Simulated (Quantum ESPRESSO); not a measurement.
**C K ELNES/XANES of TaC (Fm-3m) from DFT**

What does one-electron theory with a core hole give for the C K edge of TaC (Fm-3m)?

Main program and level: Quantum ESPRESSO 7.5; X-ray absorption near-edge structure, plane-wave PAW PBE, one-electron final states by a Lanczos continued fraction, without spin-orbit coupling.

The database entry behind the starting cell differs from later determinations by our own check (0.1 to 0.3 % short, probably kX units), so it need not match the best structure at ambient conditions.

### Step 1. The structure

The structure is cubic, space group Fm-3m (No. 225). Conventional cell: a = 4.446 Å, b = 4.446 Å, c = 4.446 Å, α = 90.00°, β = 90.00°, γ = 90.00°. Nearest to Ta lie 6 C at 2.22 Å. C has 6 Ta at 2.22 Å nearest. Farther neighbours are not listed.

### Step 2. The field without a hole

A plain self-consistent run shows whether there is a gap, which decides the set-up of the core-hole run.

The PAW data sets are made with ld1.x, with reconstruction data.

scf.in

```
&control
   calculation='scf', prefix='x', pseudo_dir='../pp', outdir='tmp', tprnfor=.true.
/
&system
   ibrav=0, nat=2, ntyp=2, nbnd=13
   ecutwfc=43, ecutrho=360
   occupations='smearing', smearing='mv', degauss=0.015
/
&electrons
   conv_thr=2.0e-08, electron_maxstep=120
   mixing_beta=0.5
/
ATOMIC_SPECIES
Ta 1.0 Ta.pbe-spn-kjpaw.UPF
C3 1.0 C.pbe-n-kjpaw.UPF
CELL_PARAMETERS angstrom
  0.00000000 2.22300000 2.22300000
  2.22300000 0.00000000 2.22300000
  2.22300000 2.22300000 0.00000000
ATOMIC_POSITIONS crystal
Ta   0.00000000 0.00000000 0.00000000
C3   0.50000000 0.50000000 0.50000000
K_POINTS automatic
10 10 10 0 0 0
```

On the command line:

```sh
> OMP_NUM_THREADS=1 mpirun --oversubscribe --bind-to none -np 4 pw.x -nk 4 -in scf.in > scf.out
```

The program printed:

```text
     [... banner and references ...]
using ibrav=0 with symmetry is DISCOURAGED, use correct ibrav instead

     G-vector sticks info
     --------------------

     Using Slab Decomposition

     bravais-lattice index     =            0
     lattice parameter (alat)  =       5.9409  a.u.
     unit-cell volume          =     148.2672 (a.u.)^3
     number of atoms/cell      =            2
     number of atomic types    =            2
     number of electrons       =        17.00
     number of Kohn-Sham states=           13
     kinetic-energy cutoff     =      43.0000  Ry
     charge density cutoff     =     360.0000  Ry
     scf convergence threshold =      2.0E-08
     mixing beta               =       0.5000
     number of iterations used =            8  plain     mixing
     Exchange-correlation= SLA  PW   PBX  PBC
                           (   1   4   3   4   0   0   0)

     celldm(1)=   5.940915  celldm(2)=   0.000000  celldm(3)=   0.000000
     celldm(4)=   0.000000  celldm(5)=   0.000000  celldm(6)=   0.000000

     crystal axes: (cart. coord. in units of alat)
               a(1) = (   0.000000   0.707107   0.707107 )
               a(2) = (   0.707107   0.000000   0.707107 )
               a(3) = (   0.707107   0.707107   0.000000 )

     reciprocal axes: (cart. coord. in units 2 pi/alat)
               b(1) = ( -0.707107  0.707107  0.707107 )
               b(2) = (  0.707107 -0.707107  0.707107 )
               b(3) = (  0.707107  0.707107 -0.707107 )

     PseudoPot. #1 for Ta:     Pseudo is Projector augmented-wave + core cor, Zval = 13.0

     ../pp/C.pbe-n-kjpaw.UPF
     Pseudo is Projector augmented-wave + core cor, Zval =  4.0
     Shape of augmentation charge: PSQ
     Using radial grid of 1073 points,  4 beta functions with:
                l(1) =   0
                l(2) =   0
                l(3) =   1
                l(4) =   1
     Q(r) pseudized with 0 coefficients

     atomic species   valence    mass     pseudopotential
     Ta               13.00     1.00000     Ta( 1.00)
     C3                4.00     1.00000     C ( 1.00)

     48 Sym. Ops., with inversion, found

   Cartesian axes

     site n.     atom                  positions (alat units)
         1        Ta     tau(   1) = (   0.0000000   0.0000000   0.0000000  )
         2        C3     tau(   2) = (   0.7071068   0.7071068   0.7071068  )

     number of k points=    47  Marzari-Vanderbilt smearing, width (Ry)=  0.0150
                       cart. coord. in units 2pi/alat
        k(    1) = (   0.0000000   0.0000000   0.0000000), wk =   0.0020000
        k(    2) = (   0.0707107   0.0707107  -0.0707107), wk =   0.0160000
        k(    3) = (   0.1414214   0.1414214  -0.1414214), wk =   0.0160000
        k(    4) = (   0.2121320   0.2121320  -0.2121320), wk =   0.0160000
        k(    5) = (   0.2828427   0.2828427  -0.2828427), wk =   0.0160000
[...]
k(   45) = (  -0.1414214  -0.4242641   0.7071068), wk =   0.0480000
        k(   46) = (  -0.0707107  -0.3535534   0.6363961), wk =   0.0480000
        k(   47) = (  -0.7071068   0.2828427   0.0000000), wk =   0.0240000

     Dense  grid:    16961 G-vectors     FFT dimensions: (  36,  36,  36)

     Smooth grid:     5673 G-vectors     FFT dimensions: (  25,  25,  25)

     Initial potential from superposition of free atoms

     starting charge      16.9991, renormalised to      17.0000
     Starting wfcs are   14 randomized atomic wfcs
     Checking if some PAW data can be deallocated...

     per-process dynamical memory:    23.0 Mb

     Self-consistent Calculation

     iteration #  1     ecut=    43.00 Ry     beta= 0.50
     Davidson diagonalization with overlap
     ethr =  1.00E-02,  avg # of iterations =  2.5

     total energy              =    -745.46466465 Ry
     estimated scf accuracy    <       0.56706057 Ry

     iteration #  2     ecut=    43.00 Ry     beta= 0.50
[...]
estimated scf accuracy    <       0.00000242 Ry

     iteration # 11     ecut=    43.00 Ry     beta= 0.50
     Davidson diagonalization with overlap
     ethr =  1.43E-08,  avg # of iterations =  2.0

     End of self-consistent calculation

          k = 0.0000 0.0000 0.0000 (   725 PWs)   bands (ev):

   -48.7431 -14.9623 -14.9623 -14.9623   5.2448  18.7577  18.7577  18.7577
    19.5225  19.5225  19.5225  20.7667  20.7667

          k = 0.0707 0.0707-0.0707 (   706 PWs)   bands (ev):

   -48.7384 -15.0347 -14.9693 -14.9693   5.5262  17.5199  17.9588  17.9588
    19.2930  19.2930  20.1876  22.3602  22.3602

          k = 0.1414 0.1414-0.1414 (   697 PWs)   bands (ev):

   -48.7265 -15.2232 -14.9881 -14.9881   6.3151  15.7226  16.5483  16.5483
    20.0029  20.0029  20.7620  24.6815  24.6815

          k = 0.2121 0.2121-0.2121 (   700 PWs)   bands (ev):

   -48.7118 -15.4491 -15.0114 -15.0114   7.4682  13.9375  15.4703  15.4703
    21.1147  21.1147  21.4756  27.0559  27.0559

          k = 0.2828 0.2828-0.2828 (   715 PWs)   bands (ev):

   -48.7000 -15.6254 -15.0311 -15.0311   8.7862  12.3180  14.8081  14.8081
    22.2874  22.2874  22.6384  26.9552  29.1073

          k =-0.3536-0.3536 0.3536 (   718 PWs)   bands (ev):

[...]
k = 0.1414-0.0000 0.0000 (   701 PWs)   bands (ev):

[...]
k = 0.2121 0.0707-0.0707 (   693 PWs)   bands (ev):

[...]
k =-0.2828-0.4243 0.4243 (   713 PWs)   bands (ev):

[...]
k =-0.2121-0.3536 0.3536 (   707 PWs)   bands (ev):

[...]
k =-0.1414-0.2828 0.2828 (   706 PWs)   bands (ev):

[...]
k =-0.0707-0.2121 0.2121 (   704 PWs)   bands (ev):

[...]
k = 0.0000-0.1414 0.1414 (   703 PWs)   bands (ev):

[...]
k = 0.2828-0.0000 0.0000 (   693 PWs)   bands (ev):

[...]
k = 0.0000-0.2828 0.2828 (   702 PWs)   bands (ev):

[...]
k = 0.4950 0.0707-0.0707 (   701 PWs)   bands (ev):

[...]
k = 0.5657-0.0000 0.0000 (   700 PWs)   bands (ev):

[...]
k = 0.0000-0.5657 0.5657 (   710 PWs)   bands (ev):

[...]
k =-0.7071 0.0000 0.0000 (   692 PWs)   bands (ev):

[...]
k = 0.2828 0.1414 0.0000 (   697 PWs)   bands (ev):

[...]
k = 0.3536 0.2121-0.0707 (   708 PWs)   bands (ev):

[...]
k = 0.4243 0.1414-0.0000 (   702 PWs)   bands (ev):

[...]
k = 0.0000-0.2828 0.4243 (   705 PWs)   bands (ev):

[...]
k =-0.0000-0.4243 0.5657 (   711 PWs)   bands (ev):

[...]
k =-0.7071 0.1414 0.0000 (   716 PWs)   bands (ev):

[...]
k =-0.1414-0.4243 0.7071 (   708 PWs)   bands (ev):

   -48.6836 -15.4942 -15.3259 -15.1671   8.3045  13.8824  15.1184  15.5516
    20.6592  22.6118  24.1978  25.0559  27.7650

          k =-0.0707-0.3536 0.6364 (   706 PWs)   bands (ev):

   -48.6811 -15.4612 -15.3806 -15.1898   8.3614  14.0389  15.0790  15.4324
    21.5474  21.6497  24.1781  25.7885  26.7691

          k =-0.7071 0.2828 0.0000 (   712 PWs)   bands (ev):

   -48.6797 -15.4766 -15.3547 -15.2261   8.1415  15.0329  15.0824  15.1418
    20.7369  22.5958  24.2506  24.9550  26.6373

     the Fermi energy is    20.0009 ev

!    total energy              =    -745.67155285 Ry
     total all-electron energy =    -31286.142161 Ry
     estimated scf accuracy    <          6.1E-09 Ry
     smearing contrib. (-TS)   =       0.00040994 Ry
     internal energy E=F+TS    =    -745.67196279 Ry

     The total energy is F=E-TS. E is the sum of the following terms:
     one-electron contribution =      -3.73209088 Ry
     hartree contribution      =      13.95172835 Ry
     xc contribution           =     -45.43971402 Ry
     ewald contribution        =    -114.44459406 Ry
     one-center paw contrib.   =    -596.00729218 Ry

     convergence has been achieved in  11 iterations

     Forces acting on atoms (cartesian axes, Ry/au):

     atom    1 type  1   force =     0.00000000    0.00000000    0.00000000
     atom    2 type  2   force =    -0.00000000    0.00000000   -0.00000000

     Total force =     0.000000     Total SCF correction =     0.000000

     XML data file, charge density, pseudopotentials, collected wavefunctions

=------------------------------------------------------------------------------=
   JOB DONE.
=------------------------------------------------------------------------------=
```

Wall time 3.4 s (4 MPI ranks of Intel Xeon 6975P-C (Granite Rapids), shared host); peak memory 0.07 GiB.

Absorbing atoms carry a label of their own (element plus a letter or digit), as the spectrum program needs them as separate species.

The mesh shows no gap, so the system is treated as a metal and the core electron is put at the Fermi level (neutral cell).

### Step 3. Spectrum without a core hole, C atom 2

This cheap baseline ignores the attraction of the hole: it shows the absorber's empty states as they are in the ground state.

The absorber has 6 Ta at 2.22 Å (octahedral, site symmetry m-3m).

xspectra.in

```
&input_xspectra
   calculation='xanes_dipole', edge='K'
   prefix='x', outdir='tmp', xiabs=2, xe0=20.0009
   xonly_plot=.false., x_save_file='xanes.sav'
   xniter=3000, xcheck_conv=20, xerror=0.005
   xcoordcrys=.false., xepsilon(1)=1, xepsilon(2)=0, xepsilon(3)=0
/
&plot
   xnepoint=413, xemin=-10, xemax=45, terminator=.true., cut_occ_states=.true.
   xgamma=0.4
/
&pseudos
   filecore='../C.wfc'
/
&cut_occ
   cut_desmooth=0.1, cut_stepl=0.05, cut_stepu=0.05, cut_ierror=1e-5
/
11 11 11 0 0 0
```

On the command line:

```sh
> OMP_NUM_THREADS=1 mpirun --oversubscribe --bind-to none -np 4 xspectra.x -nk 4 -in xspectra.in > xspectra.out
```

The program printed:

```text
     [... banner and references ...]
Reading input_file

     calculation: xanes_dipole

     xepsilon  [cartesian coordinates]:   1.000000   0.000000   0.000000

     xonly_plot: FALSE
        => complete calculation: Lanczos + spectrum plot

     filecore (core-wavefunction file): ../C.wfc

     main plot parameters:
        cut_occ_states: TRUE
        gamma_mode:  constant
        -> using xgamma [eV]:  0.40
        xemin [eV]: -10.00
        xemax [eV]:  45.00
        xnepoint:  413
        xe0 [eV]:  20.000900 (energy zero read in input file)

[...]
Results of STEP 1 successfully written in x_save_file
     x_save_file name:
     ->  xanes.sav
     x_save_file version:  2

     ... End STEP 1 ...

     ... Begin STEP 2 ...

     The spectrum is calculated using the following parameters:
        xe0 [eV]:   20.0009
        the occupied states are elimintate from the spectrum
        xemin [eV]: -10.00
        xemax [eV]:  45.00
        xnepoint:  413
        constant broadening parameter [eV]:    0.400
        Core level energy [eV]:  -284.2
         (from electron binding energy of neutral atoms in X-ray data booklet)

     Cross-section successfully written in xanes.dat

     ... End STEP 2 ...

                                END JOB XSpectra
```

The job ended after 11 s (4 MPI ranks; peak memory 0.13 GiB; 44 s of CPU time).

The C K spectrum, C atom 2, no core hole (energy from the energy zero of the input (xe0, at the border of filled and empty states); intensity scaled to a mean of 1 over the first 20 eV; the points at xe0, where the cut of filled states can leave a spike, are interpolated):

```csv
E (eV),intensity
-2.0,0.05
-1.5,0.07
-1.0,0.10
-0.5,0.18
0.0,0.43
0.5,0.62
1.0,0.69
1.5,0.76
2.0,0.89
2.5,0.95
3.0,1.08
3.5,1.32
4.0,1.22
4.5,0.95
5.0,0.75
5.5,0.61
6.0,0.75
6.5,0.85
7.0,0.80
7.5,0.85
8.0,1.06
8.5,1.16
9.0,1.07
9.5,1.41
10.0,1.93
10.5,1.57
11.0,1.36
11.5,1.48
12.0,2.00
12.5,2.01
13.0,2.01
13.5,1.64
14.0,1.39
14.5,1.06
15.0,0.74
15.5,0.73
16.0,0.65
16.5,0.81
17.0,0.77
17.5,0.54
18.0,0.41
18.5,0.24
19.0,0.20
19.5,0.24
20.0,0.36
20.5,0.44
21.0,0.42
21.5,0.41
22.0,0.31
22.5,0.25
23.0,0.24
23.5,0.23
24.0,0.32
24.5,0.57
25.0,0.68
25.5,0.55
26.0,0.40
26.5,0.41
27.0,0.48
27.5,0.66
28.0,0.81
28.5,0.87
29.0,1.11
29.5,1.44
30.0,1.47
30.5,1.61
31.0,1.40
31.5,1.00
32.0,0.88
```

Main maxima below 24 eV (height): 3.6 eV (1.32), 6.4 eV (0.86), 8.4 eV (1.18), 10.0 eV (1.94), 12.2 eV (2.06) and 12.8 eV (2.07). A K edge sees empty p states; the first features are C p mixed into the empty d states of the Ta neighbours, and the broad ones above probably into the cations' higher empty bands.

### Step 4. Another broadening

The final state's lifetime shortens with energy, so measured features broaden above the edge; the saved Lanczos coefficients are redrawn with a width that grows.

xspectra_plot.in

```
&input_xspectra
   calculation='xanes_dipole', edge='K'
   prefix='x', outdir='tmp', xiabs=2, xe0=20.0009
   xonly_plot=.true., x_save_file='xanes.sav'
   xniter=3000, xcheck_conv=20, xerror=0.005
   xcoordcrys=.false., xepsilon(1)=1, xepsilon(2)=0, xepsilon(3)=0
/
&plot
   xnepoint=413, xemin=-10, xemax=45, terminator=.true., cut_occ_states=.true.
   gamma_mode='variable', gamma_energy(1)=4, gamma_energy(2)=25, gamma_value(1)=0.3, gamma_value(2)=2.5
/
&pseudos
   filecore='../C.wfc'
/
&cut_occ
   cut_desmooth=0.1, cut_stepl=0.05, cut_stepu=0.05, cut_ierror=1e-5
/
11 11 11 0 0 0
```

On the command line:

```sh
> OMP_NUM_THREADS=1 xspectra.x -in xspectra_plot.in > xspectra_plot.out
```

The program printed:

```text
     [... banner and references ...]
Reading input_file
     -------------------------------------------------------------------------

     calculation: xanes_dipole

     xonly_plot: TRUE
        => only the spectrum plot

     main plot parameters:
        cut_occ_states: TRUE
        gamma_mode:  variable
        -> first, constant up to point ( 4.00, 0.30) [eV]
        -> then, linear up to point (25.00, 2.50) [eV]
        -> finally, constant up to xemax
        xemin [eV]: -10.00
        xemax [eV]:  45.00
        xnepoint:  413
[...]
xemin [eV]: -10.00
        xemax [eV]:  45.00
        xnepoint:  413
        energy-dependent broadening parameter:
         -> first, constant up to point ( 4.00, 0.30) [eV]
         -> then, linear up to point (25.00, 2.50) [eV]
         -> finally, constant up to xemax
        Core level energy [eV]:  -284.2
         (from electron binding energy of neutral atoms in X-ray data booklet)

     Cross-section successfully written in xanes.dat

     -------------------------------------------------------------------------
                                END JOB XSpectra
     -------------------------------------------------------------------------
[key lines of the parts left out:]
Fermi level [eV]:  20.3322
```

Run time: 7.8 s. Hardware: 1 MPI rank; peak memory 0.13 GiB.

With a Lorentzian half width 0.3 eV up to 4 eV, rising linearly to 2.5 eV at 25 eV, the maxima are 0.4 eV (0.67), 1.2 eV (0.83), 2.1 eV (1.01), 3.5 eV (1.45), 10.2 eV (1.51) and 12.3 eV (1.62).

### Step 5. Reference energy of the supercell

The photon energy needs a difference of total energies, so the cell and mesh of the coming hole run are first run without a hole.

scf.in

```
&control
   calculation='scf', prefix='x', pseudo_dir='../pp', outdir='tmp', tprnfor=.true.
/
&system
   ibrav=0, nat=12, ntyp=2, nbnd=63
   ecutwfc=43, ecutrho=360
   occupations='smearing', smearing='mv', degauss=0.015
/
&electrons
   conv_thr=1.2e-07, electron_maxstep=120
   mixing_beta=0.5
/
ATOMIC_SPECIES
Ta 1.0 Ta.pbe-spn-kjpaw.UPF
C 1.0 C.pbe-n-kjpaw.UPF
CELL_PARAMETERS angstrom
  2.22300000 4.44600000 2.22300000
  4.44600000 -2.22300000 -2.22300000
  -2.22300000 4.44600000 -2.22300000
ATOMIC_POSITIONS crystal
Ta   0.00000000 0.00000000 0.00000000
Ta   0.50000000 0.33333333 0.16666667
Ta   0.00000000 0.66666667 0.33333333
Ta   0.00000000 0.33333333 0.66666667
Ta   0.50000000 0.66666667 0.83333333
Ta   0.50000000 0.00000000 0.50000000
C    0.75000000 0.00000000 0.75000000
C    0.25000000 0.33333333 0.91666667
C    0.75000000 0.66666667 0.08333333
C    0.75000000 0.33333333 0.41666667
C    0.25000000 0.66666667 0.58333333
C    0.25000000 0.00000000 0.25000000
K_POINTS automatic
5 6 6 0 0 0
```

On the command line:

```sh
> OMP_NUM_THREADS=1 mpirun --oversubscribe --bind-to none -np 4 pw.x -nk 4 -in scf.in > scf.out
```

The program printed:

```text
     [... banner and references ...]
[banner, memory and clock lines left out]
Found identity + (  0.5000  0.3333  0.1667) symmetry
     This is a supercell, fractional translations are disabled
     using ibrav=0 with symmetry is DISCOURAGED, use correct ibrav instead

     G-vector sticks info

     bravais-lattice index     =            0
     lattice parameter (alat)  =      10.2900  a.u.
     unit-cell volume          =     889.6030 (a.u.)^3
[...]
atom    3 type  1   force =     0.00000640   -0.00000000   -0.00000640
[...]
atom   11 type  2   force =     0.00002866   -0.00000022   -0.00002894
     atom   12 type  2   force =    -0.00000027   -0.00000009   -0.00000027

     Total force =     0.000084     Total SCF correction =     0.000068
     SCF correction compared to forces is large: reduce conv_thr to get better values

     XML data file, charge density, pseudopotentials, collected wavefunctions
[key lines of the parts left out:]
!    total energy              =   -4474.02564994 Ry
the Fermi energy is    20.0738 ev
convergence has been achieved in  12 iterations
```

It took 66 s on 4 MPI ranks; peak memory 0.26 GiB; 4.4 min of CPU time.

Reference energy: -2554017.846 eV with the cores included.

[end of part 1 of 4]

[Banner, clock and machine lines of the logs are left out without a mark of their own.]

[Logs are printed without paths, hosts, clocks, repeated set-up lines and the standing remarks that a program may print on its own settings, such as how far it seeks lower states.]

[Hosts, paths, dates, database ids (printed as entryN), source tags and the programs' standing remarks are cut or masked in the printed files.]

[Lists of maxima count a maximum above −3 eV only where it reaches 4 % of the highest in the window and stands out from its surroundings by 2 % of it (1.5 % where it reaches 55 %); shoulders and weaker maxima are passed over, and of the rest the first, up to two pre-edge ones and the few strongest are named.]
